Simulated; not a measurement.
# KSrCO3F(011) slab (56 atoms): cost and accuracy of settings

Aim: see how far forces, energy and gap of KSrCO3F(011) slab (56 atoms) move when the settings change, and what each change costs. A setting counts as converged where the r.m.s. difference of forces stays under 1 % of the r.m.s. force.

Program: an electronic-structure code. Level of theory: Kohn-Sham DFT, PBE, PAW (set soft_2), plane waves. Results are calculated unless marked as measured.

### 1. The starting structure

The cell holds 56 atoms: 8 K, 8 Sr, 8 C, 24 O and 8 F. Cell: a = 10.520 Å, b = 14.102 Å, c = 20.457 Å, α = 90.0°, β = 90.0°, γ = 111.9°. It derives from KSrCO3F (P-6m2, COD entry). P-6m2 (COD entry) KSrCO3F (cell 5.26, 5.26, 4.696, 90, 90, 120), (011) slab of 2 repeat layers, 2 x 2 surface cells, 14 Å of vacuum; atoms within 1.96 Å of the bottom held; every coordinate displaced by a Gaussian of 0.07 Å. Vacuum lies along c.

Limits known from the start: Beside vacuum, support functions can miss their usual error bounds without a warning.

### 2. Plane-wave single point

The first run fixes the reference, at a cutoff of 420 eV.

Contents of input.yaml:

```yaml
crystal:
  lattice:
    - [10.5196, 0.0, 0.0]
    - [-5.2598, 13.084, 0.0]
    - [0.0, 0.0, 20.45744]
  atoms:
    - { symbol: K, position: [0.40658, 0.48532, 0.45171] }
    - { symbol: Sr, position: [0.26099, 0.199, 0.42357] }
    - { symbol: C, position: [0.05107, 0.27806, 0.47417] }
    - { symbol: O, position: [0.18799, 0.32177, 0.49789] }
    - { symbol: O, position: [0.46449, 0.32912, 0.49561] }
    - { symbol: O, position: [0.02102, 0.21387, 0.43136] }
    - { symbol: F, position: [0.32864, 0.3283, 0.34141] }
    - { symbol: K, position: [0.28364, 0.23942, 0.60968] }
    - { symbol: Sr, position: [0.15027, 0.44428, 0.5837] }
    - { symbol: C, position: [0.4169, 0.02519, 0.6322] }
    - { symbol: O, position: [0.05127, 0.06418, 0.65956] }
    - { symbol: O, position: [0.33323, 0.06796, 0.66278] }
    - { symbol: O, position: [0.39427, 0.45971, 0.59586] }
    - { symbol: F, position: [0.21264, 0.07473, 0.50416] }
    - { symbol: K, position: [0.40865, 0.99083, 0.44322] }
    - { symbol: Sr, position: [0.27755, 0.6972, 0.42524] }
    - { symbol: C, position: [0.06831, 0.7942, 0.4766] }
    - { symbol: O, position: [0.16694, 0.80978, 0.49823] }
    - { symbol: O, position: [0.47068, 0.82092, 0.49919] }
    - { symbol: O, position: [0.02019, 0.71187, 0.4284] }
    - { symbol: F, position: [0.34264, 0.83519, 0.34299] }
    - { symbol: K, position: [0.28173, 0.73787, 0.61053] }
    - { symbol: Sr, position: [0.12717, 0.93973, 0.57771] }
    - { symbol: C, position: [0.43233, 0.53266, 0.63168] }
    - { symbol: O, position: [0.04774, 0.56372, 0.65455] }
    - { symbol: O, position: [0.3491, 0.5599, 0.65489] }
    - { symbol: O, position: [0.3969, 0.96, 0.59255] }
    - { symbol: F, position: [0.19934, 0.56475, 0.50015] }
    - { symbol: K, position: [0.90922, 0.48998, 0.44481] }
    - { symbol: Sr, position: [0.75432, 0.20226, 0.41435] }
    - { symbol: C, position: [0.54185, 0.27877, 0.47279] }
    - { symbol: O, position: [0.6709, 0.31855, 0.50222] }
    - { symbol: O, position: [0.96659, 0.31363, 0.50016] }
    - { symbol: O, position: [0.52008, 0.22123, 0.42745] }
    - { symbol: F, position: [0.83409, 0.33363, 0.33961] }
    - { symbol: K, position: [0.78018, 0.23169, 0.61017] }
    - { symbol: Sr, position: [0.64407, 0.45084, 0.57496] }
    - { symbol: C, position: [0.91134, 0.02159, 0.63505] }
    - { symbol: O, position: [0.55122, 0.05296, 0.66471] }
    - { symbol: O, position: [0.84624, 0.06562, 0.65593] }
    - { symbol: O, position: [0.88561, 0.45309, 0.58626] }
    - { symbol: F, position: [0.69577, 0.07754, 0.49913] }
    - { symbol: K, position: [0.91027, 0.9869, 0.44428] }
    - { symbol: Sr, position: [0.77727, 0.71077, 0.42324] }
    - { symbol: C, position: [0.56368, 0.77984, 0.47146] }
    - { symbol: O, position: [0.67079, 0.81464, 0.49697] }
    - { symbol: O, position: [0.96788, 0.80887, 0.49373] }
    - { symbol: O, position: [0.52733, 0.70921, 0.42624] }
    - { symbol: F, position: [0.84382, 0.82918, 0.34787] }
    - { symbol: K, position: [0.78669, 0.73353, 0.60834] }
    - { symbol: Sr, position: [0.63821, 0.94594, 0.57713] }
    - { symbol: C, position: [0.92633, 0.52531, 0.63887] }
    - { symbol: O, position: [0.5511, 0.5585, 0.66371] }
    - { symbol: O, position: [0.82534, 0.56129, 0.65312] }
    - { symbol: O, position: [0.89394, 0.96135, 0.58276] }
    - { symbol: F, position: [0.69423, 0.57651, 0.50489] }
kpoints:
  mp_grid: { grid: [2, 1, 1] }
hamiltonian:
  xc: pbe
scf:
  occupations: { method: fermi_dirac, width: 0.05 }
output:
  forces: true
  populations: true
  dos:
    method: { smearing: { sigma: 0.1 } }
    de: 0.1
    projected: { site_lists: { C: [C], F: [F], K: [K], O: [O], Sr: [Sr] } }
  eigenvalues: true
  write_density: true
  write_potential: true
  volumetric_format: npy
  elf: true
```

Started as:

```console
$ dft run input.yaml --threads 8 --pin off --max-ram 15872MiB --backend cpu --events-out ev --progress --plain --runs-dir out
```

Numbers of over 12 decimals in the logs are rounded to 6 here.

Log:

```text
Engine: dft, aarch64-unknown-linux-gnu
Pseudopotentials: kind: paw
Pseudopotential: K, paw, valence charge 9, recommended cutoff 420 eV (normal), K.paw
Pseudopotential: Sr, paw, valence charge 10, recommended cutoff 420 eV (normal), Sr.paw
Pseudopotential: C, paw, valence charge 4, recommended cutoff 420 eV (normal), C.paw
Pseudopotential: O, paw, valence charge 6, recommended cutoff 420 eV (normal), O.paw
Pseudopotential: F, paw, valence charge 7, recommended cutoff 420 eV (normal), F.paw
Functional definition: PBE
  parameter kappa = 0.804
  parameter beta = 0.066725
  exchange = pbe_x(kappa = kappa, mu = beta*pi^2/3)
  correlation = pbe_c(beta = beta)
Crystal: 56 atoms, lattice volume = 2815.730 Å³
Basis set: ecut = 420 eV, 55111 PW (Γ), exchange–correlation on 144×192×288 points (8 copies of the dense FFT grid, shifted against one another)
Bands: 248, of which v1, the nominal top of the filled ones, is band 192 counted from 1 (191 counted from 0)
Symmetry: 1 space group operations
Space group: P1 (ITA 1), of the structure as read, at distance tolerance 1.4e-4 Å
k-points: 2
Non-local potential: K, projectors of the file, l = 0: 3, l = 1: 2, l = 2: 2
Non-local potential: Sr, projectors of the file, l = 0: 3, l = 1: 2, l = 2: 2
Non-local potential: C, projectors of the file, l = 0: 2, l = 1: 2, l = 2: 1
Non-local potential: O, projectors of the file, l = 0: 2, l = 1: 2, l = 2: 1
Non-local potential: F, projectors of the file, l = 0: 2, l = 1: 2, l = 2: 1
PAW form: soft (Blöchl's): semilocal exchange-correlation on the pseudo side does not see the compensation charge
PAW one-centre angular grid: K, 110 points (default); XC on 64 Gauss nodes
PAW one-centre angular grid: Sr, 110 points (default); XC on 64 Gauss nodes
PAW one-centre angular grid: C, 110 points (default); XC on 64 Gauss nodes
PAW one-centre angular grid: O, 110 points (default); XC on 64 Gauss nodes
PAW one-centre angular grid: F, 110 points (default); XC on 64 Gauss nodes
Initial density: superposition of atomic densities (neutral atoms: chi_scale 0, normalization atom), corrected by the library's trained network
Initial wavefunctions: pseudopotential atomic-orbital guess
Functional: x = pbe(κ = 0.804, μ = 0.219515), c = pbe(β = 0.066725)
SCF iter   1: F=—  HF=-62780.951265 eV  |F-HF|=—  |Δ(HF+E_count)|=         —  Δρ=2.84e-3  dr2=3.03e-1  ethr=1.77e-3  ⟨swp⟩=9.5  Hψ=2805  notcnv=0  defer=76
preconditioner: auto → Resta (q_TF=auto, 1.957 Å⁻¹)  ε∞=1.8  [insulator: Δε(μ)=2.046 eV  Ē_g=14.077 eV  σ=0.050 eV  W_gap=1.00  n_scr=366 (ndim 8)  ℏωp=12.6 eV  f_vac=0.655  D(μ)=0.00/eV (n_scr^D=0)  ε∞_Penn≈1.8  vacuum switching on, ρ_ref=1.4e-2 e/Å³]
SCF iter   2: F=—  HF=-62780.921343 eV  |F-HF|=—  |Δ(HF+E_count)|=   2.99e-2  Δρ=2.15e-3  dr2=9.01e-2  ethr=7.89e-5  ⟨swp⟩=3.0  Hψ=910  notcnv=0  defer=101
SCF iter   3: F=—  HF=-62780.914593 eV  |F-HF|=—  |Δ(HF+E_count)|=   6.75e-3  Δρ=8.44e-4  dr2=2.24e-2  ethr=2.35e-5  ⟨swp⟩=3.0  Hψ=757  notcnv=0  defer=101
SCF iter   4: F=—  HF=-62780.915768 eV  |F-HF|=—  |Δ(HF+E_count)|=   1.18e-3  Δρ=4.13e-4  dr2=4.84e-3  ethr=5.84e-6  ⟨swp⟩=2.5  Hψ=723  notcnv=0  defer=101
SCF iter   5: F=—  HF=-62780.916309 eV  |F-HF|=—  |Δ(HF+E_count)|=   5.41e-4  Δρ=1.21e-4  dr2=3.97e-4  ethr=1.26e-6  ⟨swp⟩=2.5  Hψ=923  notcnv=0  defer=99
SCF iter   6: F=—  HF=-62780.916460 eV  |F-HF|=—  |Δ(HF+E_count)|=   1.51e-4  Δρ=4.65e-5  dr2=4.20e-5  ethr=1.03e-7  ⟨swp⟩=3.0  Hψ=715  notcnv=0  defer=99
SCF iter   7: F=—  HF=-62780.918292 eV  |F-HF|=—  |Δ(HF+E_count)|=   1.83e-3  Δρ=2.30e-5  dr2=1.08e-5  ethr=1.09e-8  ⟨swp⟩=2.0  Hψ=814  notcnv=0  defer=99
SCF iter   8: F=—  HF=-62780.918294 eV  |F-HF|=—  |Δ(HF+E_count)|=   1.34e-6  Δρ=5.96e-6  dr2=6.56e-7  ethr=2.82e-9  ⟨swp⟩=2.0  Hψ=733  notcnv=0  defer=99
SCF iter   9: F=—  HF=-62780.918294 eV  |F-HF|=—  |Δ(HF+E_count)|=   4.11e-7  Δρ=2.63e-6  dr2=1.39e-7  ethr=1.71e-10  ⟨swp⟩=2.0  Hψ=733  notcnv=0  defer=99
SCF iter  10: F=-62780.918294 eV  HF=-62780.918294 eV  |F-HF|=1.85e-8  |Δ(HF+E_count)|=   5.68e-8  Δρ=1.03e-6  dr2=1.61e-8  ethr=2.60e-11  ⟨swp⟩=29.0  Hψ=5508  notcnv=0
SCF 1 converged in 10 iterations: F = -62780.918294 eV  dr2 = 1.61e-8
  greatest PAW one-centre occupation: 0.987 electrons in one spin orbital (limit 2), on the K atom at site 0 (counted from 0), in its partial waves of l = 0
WARN: The output density's exchange-correlation potential varies sharply where the density is thin. Do not read a vacuum level from v_tot or v_xc, or from such a field of the output density. On a cell that repeats whose density bears no net charge and no dipole along the vacuum's axis use v_es (v_loc + v_h of the components); [...]
SCF converged after 10 iterations
Free energy (F): -62780.918294 eV
Harris-Foulkes:  -62780.918294 eV  (|F-HF|=1.85e-8)
Internal energy: -62780.918294 eV  (E = F + TS)
E sigma→0 (E₀):  -62780.918294 eV
Entropy (-TS):   -0.000000 eV (-0.000 meV/atom)
Fermi energy:    -0.740628 eV
--- Per-component energies (eV) ---
  E_band       = -5365.332171
  E_kinetic    = 10601.342712
  E_local      = -178468.875018  (includes V_loc(G=0)·N_el)
  E_nonlocal   = 3682.183516
  E_hartree    = 83497.838005
  E_xc         = -5266.698354
  E_vxc        = -6173.880473  (∫ρ·V_xc dr)
  E_paw        = -34009.324814  (= ΣΔE_a)
  E_vpaw       = -2001.851895  (= ΣTr[D̂ρ^β])
  E_aug_tail   = 0.076050  (compensation charges beyond the density's cutoff)
  E_ewald      = 57182.539611
  E_smearing   = -0.000000  (= −TS)
  E_closure    = 0.000000  (closes the sum)
  Σ components = -62780.918294   (vs F -62780.918294, Δ=0.00e0)
--- Forces (eV/Å), atoms counted from 1 ---
  atom   1  K      0.04933996    -0.39119160    -0.23537542
  atom   2  Sr    -0.29681646     2.43612333    -1.18782705
  atom   3  C      1.88300635     4.36380966     3.90879024
  atom   4  O     -2.18109253    -1.74628396    -1.01430748
  atom   5  O      0.46147222    -2.56515503    -1.24588180
  atom   6  O      0.19057261    -3.47432138    -2.81734450
  atom   7  F     -0.00793347    -0.51620885     1.15685019
  atom   8  K      0.07865485    -0.60703874     0.39873412
  atom   9  Sr    -0.81919492     0.34271426     0.37843508
  atom  10  C      1.86983320     7.81646408    10.91403367
  atom  11  O     -1.42707728    -2.89601708    -2.21349701
  atom  12  O      2.39007393    -2.35815843    -3.91351381
  atom  13  O      1.07168767    -6.41045160    -6.74441819
  atom  14  F      0.06173482    -0.56734352    -0.29694635
[...]
atom  55  O     -1.01819241    -1.18576625     0.24855451
  atom  56  F     -0.12084101     0.86035719    -1.04037689
  max |Σ_I F_I| component: 2.64e-4 eV/Å
--- Band table (eV) ---
  k-point 0: bands = ["-36.7513", "-36.7378", "-36.4743", "-36.4723", [... 232 levels ...], "3.9031", "3.9621", "3.9992", "4.0332", "4.0823", "4.1200", "4.1660", "4.2039", "4.2862", "4.3131", "4.3545", "4.4155"]
  k-point 1: bands = ["-36.7513", "-36.7378", "-36.4743", "-36.4723", [... 232 levels ...], "3.9070", "3.9469", "4.0214", "4.0377", "4.0852", "4.1335", "4.1662", "4.1829", "4.1862", "4.2362", "4.2775", "4.3565"]
--- Löwdin populations: 56 sites ---
  site symbol       q [e]
     0      K      8.1627
     1     Sr      8.1843
     2      C      3.3330
[...]
55      F      7.7855
  spilling = 0.010659 (of n_electrons = 384.000000)
```

Wall time 28 s (8 threads of Arm Neoverse V2, shared host); peak memory 6.3 GiB.

The program notes that the exchange-correlation potential is rough where the density is thin.

The run gave:

- free energy: -62780.9183 eV
- free energy per atom: -1121.0878 eV/atom
- SCF cycles: 10
- r.m.s. force component: 3.663 eV/Å
- longest force: 21.91 eV/Å
- Fermi energy: -0.7406 eV
- gap (highest filled to lowest empty level): 1.556 eV
- potential in mid-vacuum, over the Fermi level: 4.455 eV
- potential 4.5 Å over the upper face: 4.474 eV
- potential 4.5 Å under the lower face: 4.436 eV
- spilling of the projection: 0.01066

The r.m.s. force component of 3.7 eV/Å sets the scale for the differences below.

### 3. Functional BLYP

BLYP pairs Becke exchange with LYP correlation, a common choice for molecules and liquids; it tends to underbind solids.

This step: Kohn-Sham DFT, BLYP, PAW (set soft_2), plane waves.

Changes to input.yaml since step 2:

```diff
@@ -10,3 +10,3 @@
 hamiltonian:
-  xc: pbe
+  xc: blyp
 scf:
@@ -21,5 +21 @@
   eigenvalues: true
-  write_density: true
-  write_potential: true
-  volumetric_format: npy
-  elf: true
```

Log:

```text
[...]
Crystal: 56 atoms, lattice volume = 2815.730 Å³
Basis set: ecut = 420 eV, 55111 PW (Γ), exchange–correlation on 144×192×288 points (8 copies of the dense FFT grid, shifted against one another)
Bands: 248, of which v1, the nominal top of the filled ones, is band 192 counted from 1 (191 counted from 0)
Symmetry: 1 space group operations
[...]
k-points: 2
[...]
SCF iter   1: F=—  HF=-63002.453900 eV  |F-HF|=—  |Δ(HF+E_count)|=         —  Δρ=7.17e-3  dr2=1.02e0  ethr=1.77e-3  ⟨swp⟩=10.0  Hψ=2898  notcnv=0  defer=64
[...]
SCF iter   9: F=—  HF=-63002.202339 eV  |F-HF|=—  |Δ(HF+E_count)|=   5.06e-7  Δρ=3.37e-6  dr2=2.06e-7  ethr=3.85e-10  ⟨swp⟩=2.0  Hψ=747  notcnv=0  defer=99
SCF iter  10: F=-63002.202340 eV  HF=-63002.202340 eV  |F-HF|=3.64e-10  |Δ(HF+E_count)|=   1.01e-7  Δρ=1.20e-6  dr2=2.81e-8  ethr=2.60e-11  ⟨swp⟩=27.0  Hψ=3943  notcnv=0
SCF 1 converged in 10 iterations: F = -63002.202340 eV  dr2 = 2.81e-8
[...]
SCF converged after 10 iterations
Free energy (F): -63002.202340 eV
[...]
Internal energy: -63002.202339 eV  (E = F + TS)
E sigma→0 (E₀):  -63002.202339 eV
Entropy (-TS):   -0.000001 eV (-0.000 meV/atom)
Fermi energy:    -0.610665 eV
[...]
Σ components = -63002.202340   (vs F -63002.202340, Δ=0.00e0)
--- Forces (eV/Å), atoms counted from 1 ---
  atom   1  K      0.04942526    -0.36172570    -0.28003356
  atom   2  Sr    -0.30214942     2.34284225    -1.30160756
  atom   3  C      1.79567734     4.28457204     3.81561312
  atom   4  O     -2.01324454    -1.67993954    -0.94691722
[...]
atom  56  F     -0.13099028     0.92386480    -1.10617169
  max |Σ_I F_I| component: 1.78e-4 eV/Å
--- Band table (eV) ---
[...]
--- Löwdin populations: 56 sites ---
  site symbol       q [e]
     0      K      8.1633
     1     Sr      8.1847
     2      C      3.3173
[...]
55      F      7.7873
  spilling = 0.010567 (of n_electrons = 384.000000)
```

Run time: 26 s. Hardware: 8 threads; peak memory 6.3 GiB; 3.4 min of CPU time.

Forces differ from the reference by 98 meV/Å r.m.s., 2.7 % of their size; the gap by -0.023 eV.

### 4. R2SCAN+rVV10 (500 eV)

The model changes to r2SCAN+rVV10: the semilocal functional is swapped along with the treatment of dispersion, so the differences belong to both. Besides, the cutoff goes from 420 to 500 eV.

This step: Kohn-Sham DFT, r2SCAN+rVV10, PAW (set soft_2), plane waves.

Changes to input.yaml since step 3:

```diff
@@ -10,3 +10,4 @@
 hamiltonian:
-  xc: blyp
+  xc: r2scan
+  dispersion: rvv10
 scf:
```

Log:

```text
[...]
Crystal: 56 atoms, lattice volume = 2815.730 Å³
Basis set: ecut = 500 eV, 71559 PW (Γ), exchange–correlation on 360×480×720 points (64 copies of the dense FFT grid, shifted against one another)
Bands: 248, of which v1, the nominal top of the filled ones, is band 192 counted from 1 (191 counted from 0)
Symmetry: 1 space group operations
[...]
k-points: 2
[... 6 lines on functional and potentials left out ...]
rVV10 density: all electrons in the spheres
[...]
SCF iter   1: F=—  HF=-62921.989502 eV  |F-HF|=—  |Δ(HF+E_count)|=         —  Δρ=5.88e-3  dr2=1.10e0  dr2_τ=4.82e0  ethr=1.77e-3  ⟨swp⟩=10.0  Hψ=2885  notcnv=0  defer=77
[...]
SCF iter   9: F=—  HF=-62922.902046 eV  |F-HF|=—  |Δ(HF+E_count)|=   1.45e-6  Δρ=3.52e-6  dr2=2.55e-7  dr2_τ=4.62e-8  ethr=3.47e-10  ⟨swp⟩=3.0  Hψ=755  notcnv=0  defer=100
SCF iter  10: F=-62922.902046 eV  HF=-62922.902046 eV  |F-HF|=1.48e-8  |Δ(HF+E_count)|=   2.21e-7  Δρ=9.98e-7  dr2=1.99e-8  dr2_τ=4.18e-9  ethr=2.60e-11  ⟨swp⟩=24.5  Hψ=3653  notcnv=0
SCF 1 converged in 10 iterations: F = -62922.902046 eV  dr2 = 1.99e-8
[...]
SCF converged after 10 iterations
Free energy (F): -62922.902046 eV
[...]
Internal energy: -62922.902046 eV  (E = F + TS)
E sigma→0 (E₀):  -62922.902046 eV
Fermi energy:    -0.776010 eV
[...]
Σ components = -62922.902046   (vs F -62922.902046, Δ=0.00e0)
--- Forces (eV/Å), atoms counted from 1 ---
  atom   1  K      0.04727608    -0.43106169    -0.13838385
  atom   2  Sr    -0.29573113     2.55484645    -1.11320422
  atom   3  C      1.82918697     4.35509509     3.86426540
  atom   4  O     -2.48628175    -1.90699402    -1.15304114
[...]
atom  56  F     -0.13103290     0.91597181    -1.04787981
  max |Σ_I F_I| component: 1.00e-4 eV/Å
--- Band table (eV) ---
[...]
--- Löwdin populations: 56 sites ---
  site symbol       q [e]
     0      K      8.1537
     1     Sr      8.1704
     2      C      3.2894
[...]
55      F      7.7997
  spilling = 0.010155 (of n_electrons = 384.000000)
```

Wall time 2.1 min (8 threads); peak memory 14 GiB; 17 min of CPU time.

Keys that differ from the reference: hamiltonian.dispersion = "rvv10" and hamiltonian.xc = "r2scan".

Forces differ from the reference by 201 meV/Å r.m.s., 5.5 % of their size; the gap by +0.52 eV. It took 2.1 min and 10 cycles; the reference's time can't be set against it, since the two runs asked for unlike analyses.

(Part 1 of 4 ends here.)

[Logs are printed without paths, hosts, clocks, repeated set-up lines and the standing remarks that a program may print on its own settings, such as how far it seeks lower states.]

[Hosts, paths, dates, database ids (printed as entryN), source tags and the programs' standing remarks are cut or masked in the printed files.]
